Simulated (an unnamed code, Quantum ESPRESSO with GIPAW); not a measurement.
# Solid-state NMR of ZnH8N4Cl2 by GIPAW, part 2 of 2

The task is to compute NMR shifts of ZnH8N4Cl2 site by site and to simulate its spectra.

Quantum ESPRESSO with GIPAW; PBEsol.

So far. Step 3 (Shieldings): In this run the largest span is that of Cl (site symmetry m), with principal values 834.1, 923.7 and 973.7 ppm.

## (4) Quadrupolar couplings

Level of this step: DFT, PBEsol, plane-wave PAW, default files, scalar-relativistic, field gradients (unnamed code).

2H, 35Cl, 14N and 67Zn have a quadrupole moment, which couples to the field gradient and broadens the lines. The gradient is a property of the ground-state density and needs no response; it is taken from a second code that counts the whole PAW charge. C_Q = eQV_zz/h, with Q = 0.00285783 barn for 2H, -0.08112 barn for 35Cl, 0.02044 barn for 14N, 0.122 barn for 67Zn.

This step: DFT, PBEsol, plane-wave PAW, default files (PAW set soft_2), scalar-relativistic, field gradients (unnamed code), on the same atoms.

Input file input.yaml:

```yaml
crystal:
  lattice:
    - [4.495, -3.96, 0.0]
    - [4.495, 3.96, 0.0]
    - [-1.105778157, 0.0, 3.9792153332]
  atoms:
    - { symbol: Zn, position: [0.0, 0.0, 0.0] }
    - { symbol: Cl, position: [0.7132932071, 0.7132932071, -0.0055830783] }
    - { symbol: Cl, position: [0.2867067929, 0.2867067929, 0.0055830783] }
    - { symbol: "N", position: [0.2387334346, 0.8629812648, 0.3918155219] }
    - { symbol: "N", position: [0.1370187352, 0.7612665654, 0.6081844781] }
    - { symbol: "N", position: [0.7612665654, 0.1370187352, 0.6081844781] }
    - { symbol: "N", position: [0.8629812648, 0.2387334346, 0.3918155219] }
    - { symbol: H, position: [0.3624131158, 0.7487283212, 0.2911032278] }
    - { symbol: H, position: [0.2512716788, 0.6375868842, 0.7088967722] }
    - { symbol: H, position: [0.6375868842, 0.2512716788, 0.7088967722] }
    - { symbol: H, position: [0.7487283212, 0.3624131158, 0.2911032278] }
    - { symbol: H, position: [0.3176383386, 1.0010009954, 0.5448628141] }
    - { symbol: H, position: [-0.0010009954, 0.6823616614, 0.4551371859] }
    - { symbol: H, position: [0.6823616614, -0.0010009954, 0.4551371859] }
    - { symbol: H, position: [1.0010009954, 0.3176383386, 0.5448628141] }
kpoints:
  mp_grid: { grid: [3, 3, 5] }
scf:
  occupations: { method: fixed }
hamiltonian:
  xc: pbesol
  pseudopotentials: { kind: paw, frozen_core: stored }
output:
  forces: false
  stress: false
  efg:
    quadrupole_moments_barn: { Zn: 0.122, Cl: -0.08112, "N": 0.02044, H: 0.00285783 }
  write_density: true
  write_potential: true
  elf: true
  volumetric_format: npy
```

The run is started by

```sh
> dft run input.yaml --threads 4 --pin off --max-ram 16384MiB --backend cpu --events-out ev --progress --plain --runs-dir out
```

The log of the run:

```text
[... set-up, SCF cycles and energies left out ...]
--- PAW observables at the nuclei: V_zz in 10²¹ V/m², potentials from the cell's mean, atoms counted from 1 ---
  atom   1  Zn V_zz =    +8.024583   η = 0.1113   by run symmetry: allowed   C_q = +23.6721 MHz
  atom   2  Cl V_zz =    +5.298072   η = 0.2637   by run symmetry: allowed   C_q = -10.3920 MHz
  atom   3  Cl V_zz =    +5.298072   η = 0.2637   by run symmetry: allowed   C_q = -10.3920 MHz
  atom   4  N  V_zz =    +8.683712   η = 0.9870   by run symmetry: allowed   C_q = +4.2918 MHz
  atom   5  N  V_zz =    +8.683712   η = 0.9870   by run symmetry: allowed   C_q = +4.2918 MHz
  atom   6  N  V_zz =    +8.683712   η = 0.9870   by run symmetry: allowed   C_q = +4.2918 MHz
  atom   7  N  V_zz =    +8.683712   η = 0.9870   by run symmetry: allowed   C_q = +4.2918 MHz
  atom   8  H  V_zz =    +3.080169   η = 0.1127   by run symmetry: allowed   C_q = +0.2128 MHz
  atom   9  H  V_zz =    +3.080169   η = 0.1127   by run symmetry: allowed   C_q = +0.2128 MHz
  atom  10  H  V_zz =    +3.080169   η = 0.1127   by run symmetry: allowed   C_q = +0.2128 MHz
  atom  11  H  V_zz =    +3.080169   η = 0.1127   by run symmetry: allowed   C_q = +0.2128 MHz
  atom  12  H  V_zz =    +2.982199   η = 0.1356   by run symmetry: allowed   C_q = +0.2061 MHz
  atom  13  H  V_zz =    +2.982199   η = 0.1356   by run symmetry: allowed   C_q = +0.2061 MHz
  atom  14  H  V_zz =    +2.982199   η = 0.1356   by run symmetry: allowed   C_q = +0.2061 MHz
  atom  15  H  V_zz =    +2.982199   η = 0.1356   by run symmetry: allowed   C_q = +0.2061 MHz
--- Band table (eV; the first three rows and the last of 16) ---
  k-point 0: bands = ["-16.8320", "-16.5351", "-11.2291", "-11.1948", "-10.7709", "-10.5395", "-5.9159", "-5.2208", "-4.7770", "-4.7378", "-4.5360", "-3.5776", "-2.5715", "-2.3904", "-2.0580", "-2.0532", "-1.9526", "-1.3605", "-0.2949", "0.0499", "0.7445", "0.8005", "1.2685", "1.4867", "1.5183", "1.6349", "2.1985", "6.8424", "9.4092", "9.4887", "9.6362", "9.7183", "9.7856", "9.8391", "11.1710", "11.3873", "11.4006", "11.7414", "12.9858", "13.2885", "13.3590", "13.9420"]
  k-point 1: bands = ["-16.7862", "-16.5100", "-11.2808", "-11.2521", "-10.7790", "-10.5485", "-5.7717", "-5.2442", "-5.0054", "-4.6943", "-4.5207", "-3.6671", "-2.4678", "-2.3880", "-2.0520", "-2.0369", "-1.9194", "-1.6409", "-0.1693", "0.0777", "0.7624", "1.0031", "1.1592", "1.2632", "1.5299", "1.6005", "2.1265", "7.2273", "9.0124", "9.2306", "9.4399", "9.8836", "10.3992", "10.5568", "11.1563", "11.2019", "11.8437", "11.8864", "12.2063", "13.1088", "13.2434", "13.8040"]
  k-point 2: bands = ["-16.7088", "-16.4682", "-11.3841", "-11.3670", "-10.7673", "-10.5486", "-5.5008", "-5.2580", "-5.1327", "-4.8154", "-4.5355", "-3.7909", "-2.4836", "-2.3092", "-2.0857", "-2.0666", "-2.0031", "-1.7766", "0.0359", "0.1441", "0.7127", "0.7348", "0.8930", "0.9905", "1.6763", "1.8414", "2.3843", "7.6135", "8.2224", "9.2041", "9.4637", "10.6074", "10.8885", "11.0403", "11.1727", "11.4010", "12.0482", "12.0745", "12.2771", "12.6701", "12.9156", "14.2689"]
  k-point 15: bands = ["-16.6620", "-16.5127", "-11.6155", "-11.1737", "-10.6547", "-10.6004", "-5.5951", "-5.4135", "-5.1665", "-4.8948", "-4.2412", "-3.9097", "-2.5226", "-2.3817", "-2.0620", "-2.0301", "-1.9999", "-1.4028", "0.0072", "0.2894", "0.7600", "0.9220", "1.1299", "1.1812", "1.2946", "1.4901", "2.2515", "8.0175", "8.5213", "9.0181", "9.8065", "9.9148", "10.1515", "10.7763", "11.1431", "11.5731", "11.9125", "12.0355", "12.0637", "12.2691", "12.9860", "13.3204"]

[the lines on potentials at the nuclei are left out]
```

Wall time 2 s (4 threads of Arm Neoverse V1, shared host); peak memory 0.49 GiB.

Among nuclei of half-integer spin the second-order effect is largest for 67Zn on Zn (spin 5/2, C_Q 23.67 MHz): at 9.4 T it moves the centre of gravity of the MAS line by -5362 ppm from δ_iso, and by a quarter of that at twice the field, by δ_Q = −(3/40)(C_Q/ν0)²(1 + η²/3)[I(I+1) − 3/4]/[I²(2I−1)²] × 10⁶ ppm with ν0 = 25.1 MHz. A line so broad is out of reach of MAS and is recorded static.

## (5) NMR parameters by site

A shielding is counted from the bare nucleus and a shift from a reference compound, with the opposite sign. A fitted line does better than one reference, as its slope takes up part of the functional's error. For ¹H and ⁷Li, with little paramagnetic shielding, slope and scatter come mostly from geometry, vibration and the shape term.

Reference lines, from the same functional and files: 1H: δ = (29.71 − σ) / 1.204, zero at TMS, fitted to 11 measured values, from Ca(BH4)2, Ca(OH)2, CsH2PO4, LiBH4, LiH, MgH2, NaH, NaOH and NH4H2PO4, with a scatter of 0.61 ppm r.m.s., with σ taken with the shape term of a sphere (9.3 ppm here); 35Cl: δ = (909.6 − σ) / 1.084, zero at aqueous Cl-, fitted to 5 measured values, from AlCl3, CuCl, KCl, LiCl and NaCl, with a scatter of 4.3 ppm r.m.s., with σ taken with the shape term of a sphere (9.3 ppm here). Kinds of site that fitted badly were split off after the misses were seen, so the scatter is that of the points kept.

Covalently bonded atoms count as neighbours within 1.18 times the sum of their radii. Otherwise a cation's neighbours lie within 1.2 times its shortest bond (1.3 for large cations, each anion's radius taken off where they differ), and an anion's are the cations that count it.

| site | atom no. | atoms in cell | surroundings | bonds (Å) | δ_iso (ppm) | C_Q (MHz) | η_Q |
| --- | --- | --- | --- | --- | --- | --- | --- |
| Zn | 1 | 1 | ZnCl2N4 | 2.16 to 2.57 | - | 23.7 | 0.11 |
| Cl | 2 | 2 | bound to Zn | 2.571 | -9.4 | -10.39 | 0.26 |
| N | 4 | 4 | bound to N and 2 H | 1.04 to 1.44 | - | 4.29 | 0.99 |
| H(1) | 8 | 4 | bound to N | 1.035 | 4.22 | 0.213 | 0.11 |
| H(2) | 12 | 4 | bound to N, H bond to Cl at 2.31 Å | 1.037 | 4.63 | 0.206 | 0.14 |

The 2 H sites spread over 0.49 ppm in shielding, from H(2) (least shielded) to H(1).

Simulated spectrum: 1H MAS at 30 kHz, 14.1 T (600.3 MHz), lines broadened by 0.5 ppm; rigid lattice, with dipolar and J couplings left out. Its lines over 1.5 % of the strongest:

| δ (ppm) | area |
| --- | --- |
| 4.63 | 1.00 |
| 4.22 | 1.00 |

At this broadening the 2 sites give 1 resolved isotropic line.

Simulated spectrum: 35Cl static powder, 16.4 T (68.5 MHz), central transition to second order, lines broadened by 75 ppm; rigid lattice, with dipolar and J couplings and satellite transitions left out.

δ (ppm), intensity and a bar:
```
     1740       0.00 
     1596       0.00 
     1452       0.01 
     1309       0.13 ####
     1176       0.43 #############
     1032       0.52 ################
      889       0.77 #######################
      822       1.00 ##############################
      756       0.78 #######################
      613       0.57 #################
      469       0.48 ##############
      336       0.44 #############
      193       0.42 #############
       49       0.46 ##############
      -95       0.49 ###############
     -227       0.50 ###############
     -371       0.50 ###############
     -515       0.51 ###############
     -647       0.52 ################
     -791       0.54 ################
     -934       0.59 ##################
    -1067       0.62 ###################
    -1211       0.71 #####################
    -1354       0.93 ############################
    -1365       0.93 ############################
    -1498       0.80 ########################
    -1631       0.66 ####################
    -1774       0.58 #################
    -1918       0.54 ################
    -2051       0.50 ###############
    -2194       0.47 ##############
    -2338       0.43 #############
    -2470       0.09 ###
    -2614       0.01 
    -2758       0.00 
    -2890       0.00
```

Most prominent maxima (ppm: height): 822: 1.00, -1365: 0.93.

## (6) Result

Each row names what was changed: another mesh tests the sampling of the zone.

Changes of σ_iso (ppm) against the run above (PBEsol, cutoffs 55 and 340 Ry, mesh 3×3×5).

| run | f-sum miss | Zn | Cl | N | H(1) | H(2) |
| --- | --- | --- | --- | --- | --- | --- |
| mesh 2×2×3 (coarse on purpose) | 0.015 | +2.0 | +18.0 | -0.2 | +0.00 | -0.02 |

## (7) Results

| Quantity | Value |
| --- | --- |
| 1H shift | 4.63, 4.22 ppm |
| 2H size of C_Q | 0.206, 0.213 MHz |
| 35Cl shift | -9.4 ppm |
| 35Cl size of C_Q | 10.39 MHz |
| 15N shielding without shape term | 152.6 ppm |
| 14N size of C_Q | 4.29 MHz |
| 67Zn shielding without shape term | 1482 ppm |
| 67Zn size of C_Q | 23.67 MHz |

In words: 1H has 2 sites, in the ratio 1:1: H(2) (bound to N, H bond to Cl at 2.31 Å) at a shift of 4.63 and H(1) (bound to N) at a shift of 4.22 ppm. The closest two lie 0.41 ppm apart, less than the scatter of the reference line; errors within one crystal cancel in part, but their order is not certain. 35Cl has one site (bound to Zn), with isotropic shift -9.4 ppm and C_Q -10.39 MHz. A finer mesh and a higher cutoff were not carried through on these files. The run with mesh 2×2×3 is off by 0.0022 ppm on H(1), and by 18.1 ppm at most. Hydrogen's values are less sure: spans of ¹H carry errors of some ppm on PAW files, the bulk susceptibility matters on its narrow scale, and it is treated as a fixed classical nucleus at 0 K. This build of gipaw.x prints that it is not audited and that its numbers are no references by themselves. It also reports spline_ps as false although the input sets it; why was not traced. The field gradients use PAW files made for PBE.

[Banner, clock, file and message-heading lines were taken out of the pw.x and gipaw.x logs.]

[Logs are printed without paths, hosts, clocks, repeated set-up lines and the standing remarks that a program may print on its own settings, such as how far it seeks lower states.]

[Hosts, paths, dates, database ids (printed as entryN), source tags and the programs' standing remarks are cut or masked in the printed files.]

[Where no reference line passes its bar on scatter, no shift is given, so a measured shift of this compound may stand uncompared.]

[This study's Quantum ESPRESSO runs used a patched development version (8.0dev).]
